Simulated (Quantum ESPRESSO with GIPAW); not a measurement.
## 17O and 43Ca NMR of CaO (Lime), calculated

Aim: the magnetic shielding of every site in CaO (Lime).

**The experiment.** The 43Ca shift is 136 ppm against aqueous Ca2+, in “First Principles NMR Study of Fluorapatite under Pressure” (2012; arXiv:1207.6213), quoting earlier work. The 17O shift is 294 ppm against liquid water, in “NMR shieldings from density functional perturbation theory: GIPAW versus all-electron calculations” (2016; arXiv:1609.03770), quoting earlier work.

Calculated with Quantum ESPRESSO with GIPAW 8.0dev (patched build); DFT, PBEsol, plane-wave PAW (pslibrary 1.0.0 recipes), scalar-relativistic, GIPAW; a patched development version of the program.

Most raw output is cut from this account.

## (1) Set-up

Symmetry: Fm-3m, No. 225, cubic system. Conventional cell: a = 4.813 Å, b = 4.813 Å, c = 4.813 Å, α = 90.00°, β = 90.00°, γ = 90.00°. Nearest to Ca lie 6 O at 2.41 Å. O has 6 Ca at 2.41 Å nearest. Farther neighbours and most contacts between anions are not listed.

The cell is an entry of the Crystallography Open Database.

## (2) Ground state

First the ground state. The response equations take the occupied wavefunctions as exact, so conv_thr is set much tighter than for an energy. No empty states are asked for: the response is solved without them. The mesh has a spacing of 0.33 Å⁻¹ at most. The PAW files were made with ld1.x from the pslibrary 1.0.0 recipes, with GIPAW reconstruction switched on.

The input, scf.in:

```
&control
  calculation = 'scf'
  prefix = 'x'
  outdir = './tmp/'
  pseudo_dir = './'
/
&system
  ibrav = 0
  nat = 2
  ntyp = 2
  ecutwfc = 55
  ecutrho = 330
  nbnd = 8
/
&electrons
  conv_thr = 1.0d-10
  mixing_beta = 0.7
  electron_maxstep = 100
/
ATOMIC_SPECIES
  Ca 40.078 Ca.pbesol-spn-kjpaw_psl.1.0.0-gipaw.UPF
  O 15.999 O.pbesol-n-kjpaw_psl.1.0.0-gipaw.UPF
CELL_PARAMETERS angstrom
  0.00000000 2.40650000 2.40650000
  2.40650000 0.00000000 2.40650000
  2.40650000 2.40650000 0.00000000
ATOMIC_POSITIONS crystal
  Ca 0.00000000 0.00000000 0.00000000
  O 0.50000000 0.50000000 0.50000000
K_POINTS automatic
  7 7 7 0 0 0
```

The run is started by

```console
mpirun -np 4 pw.x -nk 4 -in scf.in > scf.out
```

It took 12 s on 4 MPI ranks of Arm Neoverse V2, shared host; peak memory 0.38 GiB.

It converged in 55 cycles to an estimated accuracy of 9e-11 Ry, on 20 irreducible k-points.

## (3) Magnetic response

A uniform field breaks periodicity, so gipaw.x applies it as a wave of small q and takes the limit. It solves for the first-order states, builds the induced current and gets the field at each nucleus by Biot–Savart; the PAW spheres add what the smooth waves miss near the nuclei. pawproj makes the reconstruction use the PAW data sets' own projectors.

The input, nmr.in:

```
&inputgipaw
  job = 'nmr'
  prefix = 'x'
  tmp_dir = './tmp/'
  restart_mode = 'from_scratch'
  verbosity = 'low'
  q_gipaw = 0.01
  spline_ps = .true.
  conv_threshold = 1.0d-11
  use_nmr_macroscopic_shape = .false.
  pawproj(1) = .true.
  pawproj(2) = .true.
/
```

The run is started by

```console
mpirun -np 4 gipaw.x -in nmr.in > nmr.out
```

It took 22 s on 4 MPI ranks; peak memory 0.23 GiB; 88 s of CPU time.

The f-sum rule is met to 8.0e-4 of 16.4 (0.005 %). Converged shieldings require that this miss be small, but a small miss does not prove them.

From the symmetric part of each tensor, with principal values σ11 ≤ σ22 ≤ σ33: σ_iso is their mean, the span is σ33 − σ11 and the skew 3(σ_iso − σ22)/span. (gipaw.x prints an anisotropy in another convention.)

| site | atom no. | atoms in cell | σ_iso (ppm) | span (ppm) | skew |
| --- | --- | --- | --- | --- | --- |
| Ca | 1 | 1 | 953 | 0 | - |
| O | 2 | 1 | -164.5 | 0.0 | - |

The macroscopic shape term is switched off. For a spherical sample the valence susceptibility of this run would add about 6 ppm to every site, a rough estimate, since the susceptibility converges slowly and lacks part of the PAW terms. Differences within the crystal don't depend on it, but shieldings of different compounds can't be compared to better than a few ppm without it.

Ca and O sit on cubic site symmetry, where the tensor must be isotropic.

How the isotropic values are made up (ppm). The core part is that of the free atom's core; bare is the current of the smooth valence states; the last two are what the PAW spheres add to the diamagnetic and the paramagnetic current:

| site | core | bare | reconstruction, dia | reconstruction, para |
| --- | --- | --- | --- | --- |
| Ca | 1264.0 | 71.9 | -3.4 | -379.2 |
| O | 270.5 | -53.1 | 17.3 | -399.1 |

## (4) Sites, surroundings and shifts

Covalently bonded atoms count as neighbours within 1.18 times the sum of their radii. Otherwise a cation's neighbours lie within 1.2 times its shortest bond (1.3 for large cations, each anion's radius taken off where they differ), and an anion's are the cations that count it.

| site | atom no. | atoms in cell | surroundings | bonds (Å) | σ_iso (ppm) |
| --- | --- | --- | --- | --- | --- |
| Ca | 1 | 1 | CaO6 | 2.406 | 953 |
| O | 2 | 1 | bound to Ca6 | 2.406 | -164.5 |

## (5) Against experiment

Without a fitted line the measured shift still tests the calculation: for an exact theory σ + δ is one number for all compounds of a nucleus, up to the shape term, which is left out of σ and differs by some ppm between compounds.

| nucleus, site | σ_iso (ppm) | measured δ (ppm) | σ + δ (ppm) | σ + δ of other compounds, same level |
| --- | --- | --- | --- | --- |
| 43Ca, Ca | 953 | 136 | 1089 | CaCl2 1083, Ca(OH)2 1091, CaSO4·2H2O 1115 |
| 17O, O | -164.5 | 294 | 129.5 | BaTiO3 176.7, BaTiO3 183.1, BaTiO3 193.5, TiO2 204.1, BaO 133.9 |

## (6) Outcome

```json
{"17O shielding without shape term": "-164.5 ppm", "43Ca shielding without shape term": "953 ppm"}
```

In words: 17O has one site (bound to Ca6), with isotropic shielding -164.5 ppm (shape term left out). A shift needs a reference, δ = σ_ref − σ, fixed on measured compounds; for 17O of this kind at this level too few were at hand, or they scattered too widely about a line, so none is given. For 43Ca, σ + δ is 1089 ppm here and 1096 ppm on average over 3 other sites: with that reference and slope one the shift would be off by +7 ppm, but those sites themselves spread over 32 ppm, so no one reference serves this kind. For 17O, σ + δ is 129.5 ppm here and 174.1 ppm on average over 6 other sites: with that reference and slope one the shift would be off by +44.6 ppm. No sound run at another cutoff or mesh is at hand, so convergence rests on the f-sum rule and on experience with these files. Semilocal functionals place the empty 3d states of Ca too low, which is known to deshield neighbouring O too much. This build of gipaw.x prints that it is not audited and that its numbers are no references by themselves. It also reports spline_ps as false although the input sets it; why was not traced. pw.x warned of eigenvalues not converged in some cycles of 6 ground-state runs, which then met the threshold.

[Logs are printed without paths, hosts, clocks, repeated set-up lines and the standing remarks that a program may print on its own settings, such as how far it seeks lower states.]

[Hosts, paths, dates, database ids (printed as entryN), source tags and the programs' standing remarks are cut or masked in the printed files.]

[Where no reference line passes its bar on scatter, no shift is given, so a measured shift of this compound may stand uncompared.]
